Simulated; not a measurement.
# The hydrogen interstitial H_i (8-fold void) in SiO2 (P3_221) at charge +1, part 2 of 2

Wanted: the geometry of H_i (8-fold void) at charge +1 in SiO2 (P3_221), and the states that it brings. We take a cell of 72 host atoms with 1 H put in.

Plane-wave PAW DFT, PBE; relaxation and single points of a defect supercell at fixed charge in a uniform background.

So far: Set-up; Geometry, PBE.

## 2. Geometry, PBE (continued)

Level of this step: plane-wave PAW DFT, PBE; relaxation of all atoms of a defect supercell at fixed charge in a uniform background; PAW set soft_1.

Relaxation path:

| step | energy less that of the first step (eV) | largest force component (eV/Å) |
| --- | --- | --- |
| 1 | 0.0000 | 3.9506 |
| 2 | -1.7783 | 2.5180 |
| 3 | -2.9887 | 1.0637 |
| 4 | -3.4307 | 1.5349 |
| 5 | -4.0125 | 2.0157 |
| 6 | -4.8526 | 2.4861 |
| 7 | -5.7064 | 2.0293 |
| 8 | -5.3707 | 7.7498 |
| 9 | -6.0752 | 1.1659 |
| 10 | -6.2182 | 0.9807 |
| 11 | -6.3126 | 0.2621 |
| 12 | -6.4078 | 0.2714 |
| 13 | -6.4748 | 0.1876 |
| 14 | -6.5081 | 0.2014 |
| 15 | -6.5311 | 0.6158 |
| 16 | -6.5647 | 0.2557 |
| 17 | -6.5674 | 0.1957 |
| 18 | -6.5713 | 0.0323 |
| 19 | -6.5717 | 0.0222 |
| 20 | -6.5719 | 0.0585 |
| 21 | -6.5721 | 0.0085 |
| 22 | -6.5721 | 0.0086 |

Relaxation step 8 was tried and not accepted.

The atoms that moved most (Å, from the sites as typed, ahead of the random displacement, the mean shift of all atoms taken out):

| atom | dx | dy | dz | length |
| --- | --- | --- | --- | --- |
| H73 | 1.017 | -1.110 | 1.811 | 2.355 |
| O15 | -0.119 | -0.390 | -0.169 | 0.442 |
| O71 | -0.072 | 0.384 | 0.070 | 0.397 |
| O13 | 0.209 | -0.033 | -0.203 | 0.293 |
| O5 | -0.231 | -0.099 | 0.115 | 0.276 |
| O72 | -0.191 | 0.119 | -0.148 | 0.269 |
| O42 | 0.033 | 0.231 | -0.006 | 0.233 |
| O26 | 0.011 | -0.194 | -0.010 | 0.195 |

The largest force component ends at 0.0086 eV/Å, within the tolerance of 0.01 eV/Å. The energy fell by 6.57 eV, counted from the randomly displaced start.

Neighbours of H73 at the end:

| atom | distance (Å) |
| --- | --- |
| O15 | 1.013 |
| O71 | 1.823 |
| Si10 | 2.342 |
| Si11 | 2.364 |
| O54 | 2.542 |
| O7 | 2.621 |
| O59 | 2.683 |
| Si65 | 2.831 |

Among the atoms that came to bonding distance: H73–O15 1.01 Å (from 2.35).

## 3. Single point on the relaxed structure

This run also reports how far each state near the gap is spread.

File qp1.point/input.yaml:

```yaml
crystal:
  checkpoint: "../qp1.relax_smeared.run"
  host: checkpoint
total_charge: 1
basis:
  ecutwfc: 420
  xc_grid: 2
hamiltonian:
  xc: pbe
  pseudopotentials: { kind: paw, paw: { folder: soft_1 } }
kpoints:
  mp_grid: { grid: [1, 1, 1] }
scf:
  occupations: { method: fermi_dirac, width: 0.01 }
  max_iter: 80
output:
  forces: true
  eigenvalues: true
  charged_corrections:
    epsilon: [2.49, 2.49, 2.52]
    static_epsilon: [4.63, 4.63, 4.85]
    defect_position: [1.0, 0.173757, 0.416667]
  eigenstates: { localisation: true }
  populations: true
  band_densities: [{ bands: [v1, v1] }, { bands: [c1, c1] }]
  write_density: true
  write_potential: true
  volumetric_format: npy
checkpoint:
  read: "../qp1.relax_smeared.run"
  write: "../qp1.point.run"
  compress: false
  write_wavefunctions: false
  write_every: 100000
```

Command:

```sh
dft run input.yaml --threads 4 --pin off --max-ram 7536MiB --backend cpu --events-out ev --progress --plain --runs-dir out
```

Numbers of over 12 decimals in the logs are rounded to 6 here.

The log of the run:

```text
[...]
crystal.checkpoint: the structure is that of <dir>, a `relax` run, at its step 22: its result, under pbe at a charge of 1 e; 73 atoms read, 0 with a starting moment; crystal.structure_sha256 for this input is
[...]
Crystal: 73 atoms, lattice volume = 962.197 Å³
Basis set: ecut = 420 eV, 18793 PW (Γ), exchange–correlation on 144×144×150 points (8 copies of the dense FFT grid, shifted against one another)
Bands: 265, of which v1, the nominal top of the filled ones, is band 192 counted from 1 (191 counted from 0)
Symmetry: 1 space group operations
[...]
k-points: 1
[...]
SCF iter   1: F=—  HF=-42597.982472 eV  |F-HF|=—  |Δ(HF+E_count)|=         —  Δρ=2.06e-6  dr2=3.39e-8  ethr=2.78e-11  ⟨swp⟩=4.0  Hψ=630  notcnv=0
[...]
SCF iter   2: F=-42597.982472 eV  HF=-42597.982472 eV  |F-HF|=4.99e-9  |Δ(HF+E_count)|=   3.07e-9  Δρ=7.47e-7  dr2=6.71e-9  ethr=8.83e-12  ⟨swp⟩=9.0  Hψ=1615  notcnv=0
SCF 1 converged in 2 iterations: F = -42597.982472 eV  dr2 = 6.71e-9
[...]
SCF converged after 2 iterations
Free energy (F): -42597.982472 eV
[...]
Internal energy: -42597.982472 eV  (E = F + TS)
E sigma→0 (E₀):  -42597.982472 eV
Fermi energy:    4.807230 eV
[...]
--- Forces (eV/Å), atoms counted from 1 ---
  atom   1  Si     0.00060469     0.00117770    -0.00088078
  atom   2  Si     0.00002980     0.00020318    -0.00003711
  [... 1 atom left out ...]
  atom   4  O     -0.00050638    -0.00101126     0.00010918
  atom   5  O     -0.00150864     0.00038819    -0.00040910
  [... 1 atom left out ...]
  atom   7  O     -0.00038467     0.00092270    -0.00179146
  [... 3 atoms left out ...]
  atom  11  Si     0.00551205     0.00180539    -0.00299897
  [... 3 atoms left out ...]
  atom  15  O     -0.00051996    -0.00858671     0.00115581
  [... 23 atoms left out ...]
  atom  39  Si     0.00001949     0.00074130    -0.00058425
  [... 5 atoms left out ...]
  atom  45  O     -0.00050688    -0.00062724    -0.00021223
  [... 7 atoms left out ...]
  atom  53  O      0.00128194    -0.00134327     0.00016573
  [... 5 atoms left out ...]
  atom  59  O     -0.00052589    -0.00054323    -0.00088572
  [... 13 atoms left out ...]
  atom  73  H     -0.00365496     0.00486395     0.00387277
  max |Σ_I F_I| component: 1.54e-5 eV/Å
[...]
F Makov-Payne    = n/a  (the rows are of the electrons' constant alone; dft place-levels tells what screens the charge)
[...]
--- Band table (eV) ---
[...]
--- Löwdin populations: 73 sites ---
  site symbol       q [e]
     0     Si      2.2640
     1     Si      2.2627
  [... 1 atom left out ...]
     3      O      6.7514
     4      O      6.7422
  [... 1 atom left out ...]
     6      O      6.7493
  [... 3 atoms left out ...]
    10     Si      2.2587
  [... 3 atoms left out ...]
    14      O      6.6320
  [... 23 atoms left out ...]
    38     Si      2.2641
  [... 5 atoms left out ...]
    44      O      6.7515
  [... 7 atoms left out ...]
    52      O      6.7435
  [... 5 atoms left out ...]
    58      O      6.7634
  [... 13 atoms left out ...]
    72      H      0.5727
  spilling = 0.013500 (of n_electrons = 384.000000)
--- Band densities, each state counted as filled ---
  window                                       electrons  max residual (eV)  cut levels
  bands: [v1, v1]                               2.000000             1.2e-9           0
  bands: [c1, c1]                               2.000000             3.3e-5           0
```

Wall time 6.4 s (4 threads of Arm Neoverse V1, shared host); peak memory 1 GiB.

From eigenstates.tsv, first k-point; energies on the run's zero. The participation number counts the atoms that a state is spread over, of 73; bands count from 0.

| spin | band | energy (eV) | occupation | participation | largest share on | share |
| --- | --- | --- | --- | --- | --- | --- |
| both | 186 | 1.880 | 2.00 | 23.3 | O58 | 0.08 |
| both | 187 | 1.929 | 2.00 | 30.1 | O70 | 0.08 |
| both | 188 | 1.940 | 2.00 | 24.4 | O62 | 0.08 |
| both | 189 | 2.020 | 2.00 | 29.6 | O62 | 0.06 |
| both | 190 | 2.038 | 2.00 | 32.1 | O32 | 0.07 |
| both | 191 | 2.051 | 2.00 | 23.6 | O8 | 0.08 |
| both | 192 | 7.560 | 0.00 | 64.2 | H73 | 0.03 |
| both | 193 | 9.251 | 0.00 | 32.0 | O15 | 0.08 |
| both | 194 | 9.481 | 0.00 | 47.2 | O13 | 0.04 |
| both | 195 | 9.697 | 0.00 | 39.6 | O71 | 0.06 |
| both | 196 | 9.768 | 0.00 | 48.5 | O18 | 0.04 |

Under PBE at the zone centre alone, the highest filled state is spread over 24 of 73 atoms, and the lowest empty one, 5.51 eV above it, is spread over 64 of 73 atoms.

Valence electrons by atom (Löwdin), nearest atoms first, with the excess over far atoms of the same element, which can also hold differences between inequivalent host sites (the log counts sites from 0):

| atom | distance from the centre (Å) | electrons | excess |
| --- | --- | --- | --- |
| O15 | 2.13 | 6.632 | -0.120 |
| O59 | 2.25 | 6.763 | 0.012 |
| H73 | 2.35 | 0.573 | - |
| O53 | 2.37 | 6.743 | -0.008 |
| O7 | 2.40 | 6.749 | -0.002 |
| Si11 | 2.42 | 2.259 | -0.004 |
| O4 | 2.43 | 6.751 | 0.000 |
| O45 | 2.48 | 6.752 | 0.000 |

Smooth density of the highest filled band in the bc plane at fractional x = 0.000, through the centre, with atoms of Si and H within 0.45 Å of it.

Values in units of 1e-2 Å⁻³, 13 rows by 16 columns, each cell a mean:
```
0.0 0.0 0.0 0.0 0.2 0.4 0.1 0.0 0.0 0.0 0.0 0.0 0.2 0.3 0.1 0.0
0.0 0.0 0.0 0.0 0.0 0.0 0.0 0.0 0.0 0.0 0.0 0.0 0.0 0.0 0.0 0.0
0.0 0.0 0.0 0.0 0.0 0.0 0.0 0.0 0.0 0.0 0.0 0.0 0.0 0.1 0.2 0.0
0.0 0.0 0.0 0.0 0.0 0.0 0.0 0.0 0.0 0.0 0.0 0.0 0.0 0.1 0.1 0.0
0.0 0.0 0.0 0.0 0.0 0.0 0.0 0.0 0.0 0.0 0.0 0.0 0.0 0.0 0.0 0.0
0.0 0.0 0.0 0.0 0.0 0.1 0.0 0.0 0.0 0.0 0.1 0.1 0.0 0.2 0.1 0.0
0.0 0.0 0.0 0.0 0.0 0.0 0.0 0.0 0.0 0.0 0.0 0.0 0.0 0.2 0.1 0.0
0.0 0.0 0.0 0.0 0.0 0.0 0.0 0.0 0.0 0.0 0.0 0.0 0.0 0.0 0.0 0.0
0.0 0.0 0.0 0.0 0.0 0.0 0.1 0.0 0.0 0.0 0.0 0.0 0.0 0.2 0.1 0.0
0.0 0.0 0.0 0.0 0.0 0.4 0.6 0.1 0.0 0.0 0.0 0.0 0.0 0.7 0.5 0.1
0.0 0.0 0.0 0.0 0.0 0.1 0.1 0.0 0.0 0.0 0.0 0.0 0.0 0.1 0.1 0.0
0.0 0.1 0.3 0.2 0.1 0.2 0.2 0.0 0.0 0.2 0.6 0.2 0.1 0.2 0.1 0.0
0.0 0.1 0.2 0.1 0.9 1.8 0.1 0.0 0.0 0.3 0.5 0.1 0.9 1.4 0.2 0.0
```
Columns run along b (10.0 Å), rows up along c (11.0 Å). Atoms in or near the plane, at fractional coordinates: Si at (0.24, 0.16), Si at (0.23, 0.67), Si at (0.74, 0.16), Si at (0.75, 0.67), H at (0.05, 0.58).

Smooth density of the lowest empty band in the bc plane at fractional x = 0.000, through the centre, with atoms of Si and H within 0.45 Å of it.

Ten steps, logarithmic in the rise over the least value, from '0' (0.00 × 1e-2 Å⁻³) to '9' (1.94 × 1e-2 Å⁻³), each cell a mean:
```
4444454433334433444444333333
4444555555444444444444444444
4445555555555444445554444444
4445555555555444445554323344
4555555433455544455553100234
5555566521245554445554100245
6656777543345554445665433455
7666887666555544445655554556
8755788876545444445666542357
9950478753234444434577436448
9851257630034444434566346548
8754455532244444444555312257
6665555554444444445555544456
5555555555554444445555555555
5555555554444444445555555555
4455555433334444444544444444
4444454300023344444443212344
4444454301013333334444100234
4444555432223333344555422334
3344555455444333345555554333
3334555455433333345544543333
3333455421013333334554210133
3333444313202333333443000123
3444444201013333334443101233
```
Columns run along b (10.0 Å), rows up along c (11.0 Å). Atoms in or near the plane, at fractional coordinates: Si at (0.24, 0.16), Si at (0.23, 0.67), Si at (0.74, 0.16), Si at (0.75, 0.67), H at (0.05, 0.58).

Electrostatic potential energy in the bc plane at fractional x = 0.000, through the centre, with atoms of Si and H within 0.45 Å of it. With pseudopotentials it is smooth inside the atoms' cores, unlike the true potential.

Ten even steps from '_' (-29 eV) to '@' (10 eV), each cell a mean:
```
@@@@@@@@@@@@@@@@@@@@@@@@@@@@@@@@@@@@@@@@@@@@@@@@@@@@@@@@
@@@@@@@@@@@@@@@@@@@@@@@@@@@@@@@@@@@@@@@@@@@@@@@@@@@@@@@@
@@@@@@@@@@@@@@@@@@@@@@@@@@@@@@@@@@@@@@@@@@@@@@@@@@@@@@@@
@@@@@@@@@@@@@@@@@@@@@@@@@@@@@@@@@@@@@@@@@@@@@@@@@@@@@@@@
@@@@@@@@@@@@@@@@@@@@@@@@@@@@@@@@@@@@@@@@@@@@%%%%@@@@@@@@
@@@@@@@@%%########%%@@@@@@@@@@@@@@@@@@%%######**%%@@@@@@
@@@@@@%%**::__..--##%%@@@@@@@@@@@@@@##==..__..++%%@@@@@@
@@@@%%##==__--::__++%%@@@@@@@@@@@@%%**....++__::##@@@@@@
%%%%%%##++__......**%%@@@@@@@@@@@@@@##::__::__--##%%@@%%
++==######++----++##%%@@@@@@@@@@@@@@%%**--::==++--**%%%%
****##%%%%%%%%%%%%%%@@@@@@@@@@@@@@@@@@%%%%%%%%**--++%%%%
%%%%@@@@@@@@@@@@@@@@@@@@@@@@@@@@@@@@@@@@@@@@@@@@%%%%@@@@
@@@@@@@@@@@@@@@@@@@@@@@@@@@@@@@@@@@@@@@@@@@@@@@@@@@@@@@@
@@@@@@@@@@@@@@@@@@@@@@@@@@@@@@@@@@@@@@@@@@@@@@@@@@@@@@@@
@@@@@@@@@@@@@@@@@@@@@@@@@@@@@@@@@@@@@@@@@@@@@@@@@@@@@@@@
@@@@@@@@@@@@@@@@@@@@@@@@@@@@@@@@@@@@@@@@@@@@@@@@@@@@@@@@
@@@@@@@@@@@@@@@@%%%%%%@@@@@@@@@@@@@@@@@@@@@@@@@@@@@@@@@@
@@@@@@@@@@%%######==**@@@@@@@@@@@@@@@@%%####%%%%@@@@@@@@
@@@@@@@@##==....--**%%@@@@@@@@@@@@%%##==....==##%%@@@@@@
@@@@@@%%**__::--__==%%@@@@@@@@@@@@%%==__--::__++%%@@@@@@
@@@@@@%%**__::::__==%%@@@@@@@@@@@@%%++__::::__++%%@@@@@@
@@@@@@@@%%++::::==**##@@@@@@@@@@@@%%##==::::==**%%@@@@@@
@@@@@@@@@@%%####**--++@@@@@@@@@@@@@@@@%%######**%%@@@@@@
@@@@@@@@@@@@@@@@%%##%%@@@@@@@@@@@@@@@@@@@@@@@@@@@@@@@@@@
```
Columns run along b (10.0 Å; values clipped at the 3rd and 97th percentile), rows up along c (11.0 Å). Atoms in or near the plane, at fractional coordinates: Si at (0.24, 0.16), Si at (0.23, 0.67), Si at (0.74, 0.16), Si at (0.75, 0.67), H at (0.05, 0.58).

## 4. What came out

- charge: +1
- total moment: none, the run has no spin polarisation
- energy gained in the first finished relaxation of this state as set up: 6.57 eV, from the start as set up
- largest displacement from the places given at the start: 2.35 Å
- neighbours of H73: O 1.01, O 1.82, Si 2.34, Si 2.36, O 2.54, O 2.62 Å
- highest filled state at the first k-point: spread over 24 of 73 atoms
- lowest empty state at the first k-point: 5.51 eV above it, spread over 64 of 73 atoms

In words: At charge +1 the cell relaxes by 6.57 eV from its start (a figure that depends in part on that start) in its first finished relaxation; after the last one (PBE) atoms stand up to 2.35 Å from the places given at the start; at the first k-point the highest filled state is spread over 24 of 73 atoms and the lowest empty one lies 5.51 eV above it. The energy fell by 6.572 eV from the randomly displaced start; against the sites as typed, H73 ends farthest off, by 2.35 Å, once the mean shift is taken out. H73 ends 2.35 Å from where it was put, so the defect's name tells the start alone. Atoms in the farther half of the cell moved by 0.11 Å (median): the host may distort by itself, the coarse k-points may move its atoms, or the cell is too small for the defect's strain, so these moves and energies may not be those of an isolated defect. Limits: sampling at the zone centre alone can move energies of charged and open-shell states by tenths of an eV or more in cells of this size; PBE makes the gap too small and tends to spread out bound carriers.

[Logs are printed without paths, hosts, clocks, repeated set-up lines and the standing remarks that a program may print on its own settings, such as how far it seeks lower states.]

[Hosts, paths, dates, database ids (printed as entryN), source tags and the programs' standing remarks are cut or masked in the printed files.]

[A defect's name tells the site on which it was built; relaxed atoms can leave that site.]

[For some hosts the program warned that the k-mesh of the response run may be too coarse for force constants and the static dielectric constant; such warnings are not shown here.]
